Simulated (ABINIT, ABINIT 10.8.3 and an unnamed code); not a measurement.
**BP (F-43m): one GW calculation in two programs**

Aim: repeat a many-body step on BP (F-43m) in a second program.

Program: ABINIT 10.8.3 and the unnamed code. Level of theory: PBE and many-body steps on it, plane waves. Results are calculated unless marked as measured.

Report form: the programs' logs are mostly left out.

### 1. The starting structure

The structure is cubic, space group F-43m (No. 216). The conventional cell has a = 4.538 Å, b = 4.538 Å, c = 4.538 Å, α = 90.00°, β = 90.00°, γ = 90.00°. B has 4 P at 1.97 Å nearest. Nearest to P lie 4 B at 1.97 Å. Farther neighbours are not listed.

The cell and positions come from the Crystallography Open Database and are kept as given unless a step says otherwise.

### 2. Empty states on the mesh, 6×6×6 mesh, 436 bands

This step: ABINIT 10.8.3; DFT, PBE, plane waves, norm-conserving pseudopotentials.

The sums over transitions need many empty states on a uniform mesh; this step solves for them.

Input file run.abi:

```
acell 3*1.0 Angstrom
rprim 
  0.000000000000 2.269000000000 2.269000000000
  2.269000000000 0.000000000000 2.269000000000
  2.269000000000 2.269000000000 0.000000000000
ntypat 2
znucl 5 15
natom 2
typat 1 2
xred 
  0.000000000000 0.000000000000 0.000000000000
  0.250000000000 0.250000000000 0.250000000000
pp_dirpath "pseudos"
pseudos "B.upf, P.upf"
ecut 34
ngkpt 6 6 6
nshiftk 1
shiftk 0 0 0
kptopt 1
chksymbreak 0
irdden 1
istwfk *1
nband 436
prtvol 0
optdriver 6
gwr_task "HDIAGO"
paral_kgb 0
occopt 1
indata_prefix "in"
outdata_prefix "out"
tmpdata_prefix "tmp"
```

Run with:

```console
$ OMP_NUM_THREADS=1 mpirun -n 4 abinit run.abi > log
```

This step gave:

- gap: 1.347 eV
- k of the valence top: 0, 0, 0
- k of the conduction bottom: 0.5, 0.5, 0
- least direct gap: 3.407 eV
- k points computed: 16
- lowest point of the top converged band, above the valence top: 376.2079 eV

On this mesh the gap is 1.347 eV.

The density comes from a self-consistent run that is not shown.

### 3. Screening, 6×6×6 mesh, 177 bands, screening to 283 eV

The RPA dielectric matrix is built and inverted for each q.

This step: RPA screening on PBE, plane waves, norm-conserving pseudopotentials.

run.abi: that of step 2 with these lines changed.

```diff
@@ -20,10 +20,11 @@
 chksymbreak 0
-irdden 1
 istwfk *1
-nband 436
-prtvol 0
-optdriver 6
-gwr_task "HDIAGO"
-paral_kgb 0
 occopt 1
+irdwfk 1
+optdriver 3
+nband 177
+ecuteps 10.4
+inclvkb 2
+awtr 1
+symchi 1
 indata_prefix "in"
```

Numbers from this step:

```
ε∞ with local fields, on this mesh, along the program's q direction : 9.736
the same without local fields                                       : 10.65
plasma frequency                                                    : 21.73 eV
plane waves in the screening matrix                                 : 259
```

Local fields lower ε∞ by 9 %.

### 4. ABINIT, norm-conserving, Godby-Needs plasmon pole

The self-energy is evaluated for the states that the input lists, and the levels follow from it, in one-shot runs by the linearised quasiparticle equation.

This step: G0W0 on PBE, plane waves, norm-conserving pseudopotentials.

run.abi: that of step 3 with these lines changed.

```diff
@@ -23,8 +23,17 @@
 irdwfk 1
-optdriver 3
+optdriver 4
 nband 177
+gwcalctyp 0
+ecutsigx 34
+symsigma 1
+nkptgw 2
+kptgw 
+  0.0000000000 0.0000000000 0.0000000000
+  0.5000000000 0.5000000000 0.0000000000
+bdgw 
+  2 7
+  3 6
 ecuteps 10.4
-inclvkb 2
-awtr 1
-symchi 1
+irdscr 1
+ppmodel 1
 indata_prefix "in"
```

This step gave:

```yaml
g0w0_gap_on_the_points_computed: 2.077 eV
starting_gap_on_the_mesh: 1.347 eV
k_of_the_valence_top: 0, 0, 0
k_of_the_conduction_bottom: 0.5, 0.5, 0
z_at_the_valence_top: 0.791
z_at_the_conduction_bottom: 0.804
least_direct_g0w0_gap_on_the_computed_points: 4.287 eV
```

The gap on the mesh goes from 1.35 eV to 2.08 eV, a correction of +0.73 eV.

### 5. The unnamed code, norm-conserving, Godby-Needs plasmon pole

This step: unnamed code; G0W0 on PBE, plane waves, norm-conserving pseudopotentials.

G0W0 replaces the xc potential by the self-energy, built once from these orbitals. Only a window of levels is corrected, while the sums run over the empty bands that the input names.

Input file input.yaml:

```yaml
crystal:
  lattice:
    - [0.0, 2.269, 2.269]
    - [2.269, 0.0, 2.269]
    - [2.269, 2.269, 0.0]
  atoms:
    - { symbol: B, position: [0.0, 0.0, 0.0] }
    - { symbol: P, position: [0.25, 0.25, 0.25] }
kpoints:
  mp_grid: { grid: [6, 6, 6] }
hamiltonian:
  xc: pbe
  pseudopotentials: { kind: nc, accuracy: standard }
scf:
  occupations: { method: fixed }
gw:
  n_empty_bands: 173
  ecut_chi: 283.0
  qp_bands: [v2, c2]
  qp_kpoints: [[0.0, 0.0, 0.0], [0.5, 0.5, 0.0]]
  screening: { model: godby_needs }
  pair_densities: pseudo
  plasmon_pole_fit_frequency: 21.7288
basis:
  ecutwfc: 925.19
```

Run with:

```console
$ dft run input.yaml --threads 4 --pin off --max-ram 14745MiB --backend cpu --events-out ev --progress --plain --runs-dir out
```

Elapsed: 17 s, on 4 threads; peak memory 0.9 GiB; 55 s of CPU time.

This step gave:

```
G0W0 gap on the points computed : 2.088 eV
starting gap on the mesh        : 1.345 eV
Z at the valence top            : 0.7902
Z at the conduction bottom      : 0.8035
k of the valence top            : 0, 0, 0
k of the conduction bottom      : 0, -0.5, -0.5
gap by the linearised equation  : 2.090 eV
```

Against G0W0 in ABINIT (6×6×6 mesh, 177 bands, screening to 283 eV, Godby-Needs plasmon pole), the gap moves by +0.011 eV.

### 6. The unnamed code, PAW, contour deformation

This step: G0W0 on PBE, plane waves, PAW.

input.yaml, the sections that differ from step 5:

```yaml
hamiltonian:
  xc: pbe
gw:
  n_empty_bands: 173
  ecut_chi: 283.0
  qp_bands: [v2, c2]
  qp_kpoints: [[0.0, 0.0, 0.0], [0.5, 0.5, 0.0]]
  screening: { model: contour_deformation }
# crystal, kpoints, scf: as in step 5
# basis: removed
```

Run time: 22 s. Hardware: 4 threads; peak memory 0.47 GiB.

This step gave:

```
G0W0 gap on the points computed : 2.048 eV
starting gap on the mesh        : 1.333 eV
Z at the valence top            : 0.7886
Z at the conduction bottom      : 0.8017
k of the valence top            : 0, 0, 0
k of the conduction bottom      : 0, -0.5, -0.5
gap by the linearised equation  : 2.050 eV
```

Against G0W0 in ABINIT (6×6×6 mesh, 177 bands, screening to 283 eV, Godby-Needs plasmon pole), the gap moves by −0.029 eV.

### 7. The unnamed code, norm-conserving, contour deformation

This step: G0W0 on PBE, plane waves, norm-conserving pseudopotentials.

input.yaml: that of step 6 with these lines changed.

```diff
@@ -12,2 +12,3 @@
   xc: pbe
+  pseudopotentials: { kind: nc, accuracy: standard }
 scf:
@@ -20 +21,4 @@
   screening: { model: contour_deformation }
+  pair_densities: pseudo
+basis:
+  ecutwfc: 925.19
```

It took 27 s on 4 threads; peak memory 0.73 GiB; 89 s of CPU time.

Numbers from this step:

* G0W0 gap on the points computed: 2.135 eV
* starting gap on the mesh: 1.345 eV
* k of the valence top: 0, 0, 0
* k of the conduction bottom: 0, -0.5, -0.5
* gap by the linearised equation: 2.139 eV

Against G0W0 in the unnamed code (6×6×6 mesh, 177 bands, screening to 283 eV, contour deformation), the gap moves by +0.088 eV.

### 8. Side by side

Times are wall times on the hardware named with each run, good to a factor of about two.

```
                                              run   mesh  bands  screening cutoff (eV)  DFT gap (eV)  gap on the mesh (eV)  direct (eV)  ε∞ used     time
ABINIT, norm-conserving, Godby-Needs plasmon pole  6×6×6    177                    283         1.347                 2.077        4.287     9.74        -
unnamed code, norm-conserving, Godby-Needs plasmon pole  6×6×6    177                    283         1.345                 2.088            -     9.74     17 s
                unnamed, PAW, contour deformation  6×6×6    177                    283         1.333                 2.048            -     9.79     22 s
    unnamed, norm-conserving, contour deformation  6×6×6    177                    283         1.345                 2.135            -     9.74     27 s
```

### 9. Outcome

* ABINIT, norm-conserving, Godby-Needs plasmon pole: 2.077 eV
* the unnamed code, norm-conserving, Godby-Needs plasmon pole: 2.088 eV
* the unnamed code, PAW, contour deformation: 2.048 eV
* the unnamed code, norm-conserving, contour deformation: 2.135 eV
* known limits: not at the basis limit

unnamed code, norm-conserving, Godby-Needs plasmon pole lies +0.011 eV from ABINIT, norm-conserving, Godby-Needs plasmon pole; the starts differ by −0.003 eV and the shifts by +0.013 eV. The unnamed code, PAW, contour deformation lies −0.029 eV from ABINIT, norm-conserving, Godby-Needs plasmon pole; the starts differ by −0.014 eV and the shifts by −0.015 eV. The unnamed code, norm-conserving, contour deformation lies +0.058 eV from ABINIT, norm-conserving, Godby-Needs plasmon pole; the starts differ by −0.003 eV and the shifts by +0.061 eV. The unnamed code solves the quasiparticle equation for its root while ABINIT linearises it; linearised, the unnamed code gives 2.139 eV, +0.062 eV from ABINIT. Rows with PAW differ in potentials and in the treatment of core-valence exchange; only pairs with norm-conserving files and the same frequency model test the programs themselves. The unnamed code builds its density on the GW mesh itself and its time holds the whole chain; ABINIT read a density from a denser mesh. Bands and cutoff are finite, so the gap is not at the basis limit. The miss can reach some tenths of an eV and take either sign; the mesh is an error of its own. In the G0W0 runs levels were corrected at 2 k points alone, so a gap called «on the mesh» is the least over those, and an edge elsewhere would be missed. A denser mesh or path gives a starting gap of 1.26 eV: the GW mesh misses a band edge, so its gaps are not the fundamental one.

[Paths, hosts, dates, memory and timing lines, banners, echoed tables and standing remarks are left out of the program output.]

[Logs are printed without paths, hosts, clocks, repeated set-up lines and the standing remarks that a program may print on its own settings, such as how far it seeks lower states.]

[Runs of the session that timed out or met a known fault of the program may be left out.]

[Hosts, paths, dates, database ids (printed as entryN), source tags and the programs' standing remarks are cut or masked in the printed files.]

[G0W0 gaps are taken among the corrected bands and points alone; a level outside them can change the order at an edge.]

[Where the unnamed code stands beside ABINIT at settings called matched, ABINIT's density can come from a denser mesh and the files from another edition; pairs whose starting gaps differed by over 0.03 eV were left out, so agreement reads better than it is.]
